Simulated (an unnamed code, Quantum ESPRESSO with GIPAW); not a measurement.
# Assigning the 17O lines of CH2O3

The values are calculated: DFT, PBEsol, plane-wave PAW (pslibrary 1.0.0 recipes), scalar-relativistic, GIPAW shieldings (Quantum ESPRESSO with GIPAW, a patched development version); field gradients by the unnamed code. Shieldings are without the macroscopic shape term, which is common to all sites.

```cif
data_structure
_symmetry_space_group_name_H-M 'P 1'
_symmetry_Int_Tables_number 1
_cell_length_a 4.2964
_cell_length_b 4.2964
_cell_length_c 6.5501
_cell_angle_alpha 90.000
_cell_angle_beta 90.000
_cell_angle_gamma 93.908
_cell_volume 120.63
loop_
_atom_site_label
_atom_site_type_symbol
_atom_site_fract_x
_atom_site_fract_y
_atom_site_fract_z
_atom_site_occupancy
O1 O 0.76344 0.23656 0.58378 1
O2 O 0.76344 0.23656 0.91622 1
O3 O 0.23656 0.76344 0.08378 1
O4 O 0.23656 0.76344 0.41622 1
O5 O 0.44850 0.55150 0.75000 1
O6 O 0.55150 0.44850 0.25000 1
C7 C 0.65042 0.34958 0.75000 1
C8 C 0.34958 0.65042 0.25000 1
H9 H 0.67000 0.33000 0.45347 1
H10 H 0.67000 0.33000 0.04653 1
H11 H 0.33000 0.67000 0.95347 1
H12 H 0.33000 0.67000 0.54653 1
```

The cell is a computed entry of the Materials Project; it need not be the form that is stable at ambient conditions. The coordinates shown are those after relaxation (atoms relaxed).

The O sites:

| site | atom no. | atoms in cell | site symmetry | surroundings | bonds (Å) |
| --- | --- | --- | --- | --- | --- |
| O(1) | 1 | 4 | m | hydroxyl | 1.04 to 1.30 |
| O(2) | 5 | 2 | m2m | bound to C | 1.268 |

The lines, in order of position:

| line | σ_iso (ppm) | relative area | span (ppm) | skew | \|C_Q\| (MHz) | η_Q |
| --- | --- | --- | --- | --- | --- | --- |
| A | 105.7 | 2 | 179.8 | -0.74 | 8.27 | 0.16 |
| B | 60.3 | 1 | 220.7 | 0.12 | 7.12 | 0.48 |

Simulated spectrum: 17O fast MAS, 20 T (115.5 MHz), central transition to second order, lines broadened by 1.7 ppm; the axis counts ppm from the isotropic position of the most shielded site, as −Δσ; rigid lattice, with dipolar and J couplings and satellite transitions left out.

```json
{"offset (ppm)": "54.9", "intensity": "0.00"}
{"offset (ppm)": "50.4", "intensity": "0.00"}
{"offset (ppm)": "46.0", "intensity": "0.00"}
{"offset (ppm)": "41.5", "intensity": "0.20"}
{"offset (ppm)": "37.4", "intensity": "0.24"}
{"offset (ppm)": "32.9", "intensity": "0.29"}
{"offset (ppm)": "28.4", "intensity": "0.45"}
{"offset (ppm)": "27.4", "intensity": "0.49"}
{"offset (ppm)": "24.3", "intensity": "0.36"}
{"offset (ppm)": "19.9", "intensity": "0.33"}
{"offset (ppm)": "15.4", "intensity": "0.39"}
{"offset (ppm)": "13.3", "intensity": "0.52"}
{"offset (ppm)": "11.3", "intensity": "0.30"}
{"offset (ppm)": "6.8", "intensity": "0.19"}
{"offset (ppm)": "2.3", "intensity": "0.15"}
{"offset (ppm)": "-2.1", "intensity": "0.06"}
{"offset (ppm)": "-6.2", "intensity": "0.08"}
{"offset (ppm)": "-10.7", "intensity": "0.66"}
{"offset (ppm)": "-14.8", "intensity": "1.00"}
{"offset (ppm)": "-15.2", "intensity": "0.97"}
{"offset (ppm)": "-19.3", "intensity": "0.59"}
{"offset (ppm)": "-23.8", "intensity": "0.49"}
{"offset (ppm)": "-28.2", "intensity": "0.45"}
{"offset (ppm)": "-32.3", "intensity": "0.45"}
{"offset (ppm)": "-36.8", "intensity": "0.46"}
{"offset (ppm)": "-41.3", "intensity": "0.54"}
{"offset (ppm)": "-45.4", "intensity": "0.86"}
{"offset (ppm)": "-45.7", "intensity": "0.86"}
{"offset (ppm)": "-49.9", "intensity": "0.46"}
{"offset (ppm)": "-54.3", "intensity": "0.09"}
{"offset (ppm)": "-58.8", "intensity": "0.07"}
{"offset (ppm)": "-62.9", "intensity": "0.07"}
{"offset (ppm)": "-67.4", "intensity": "0.07"}
{"offset (ppm)": "-71.9", "intensity": "0.06"}
{"offset (ppm)": "-76.0", "intensity": "0.06"}
{"offset (ppm)": "-80.4", "intensity": "0.00"}
{"offset (ppm)": "-84.9", "intensity": "0.00"}
{"offset (ppm)": "-89.0", "intensity": "0.00"}
```

Most prominent maxima (ppm: height): 27.4: 0.49, 13.3: 0.52, -14.8: 1.00, -45.4: 0.86.

Assign each line to a crystallographic site.

A: A is O(1) (hydroxyl); B is O(2) (bound to C). The areas settle A and B, whose multiplicities are unique.

Wall times in the study that this comes from, which may hold more runs than are used here (PBEsol, H2CO3, 12 atoms, k-mesh 4×4×3), on shared hosts:

| program | run | cutoff | hardware | wall time |
| --- | --- | --- | --- | --- |
| unnamed code | SCF and fields at the nuclei | 420 eV | 4 threads of Arm Neoverse N1 | 2.3 s |

Each time is that of one step. Some steps read the files of earlier runs, which need not all be listed here.

[Banner, clock, file and message-heading lines were taken out of the pw.x and gipaw.x logs.]

[Logs are printed without paths, hosts, clocks, repeated set-up lines and the standing remarks that a program may print on its own settings, such as how far it seeks lower states.]

[Hosts, paths, dates, database ids (printed as entryN), source tags and the programs' standing remarks are cut or masked in the printed files.]

[This study's Quantum ESPRESSO runs used a patched development version (8.0dev).]
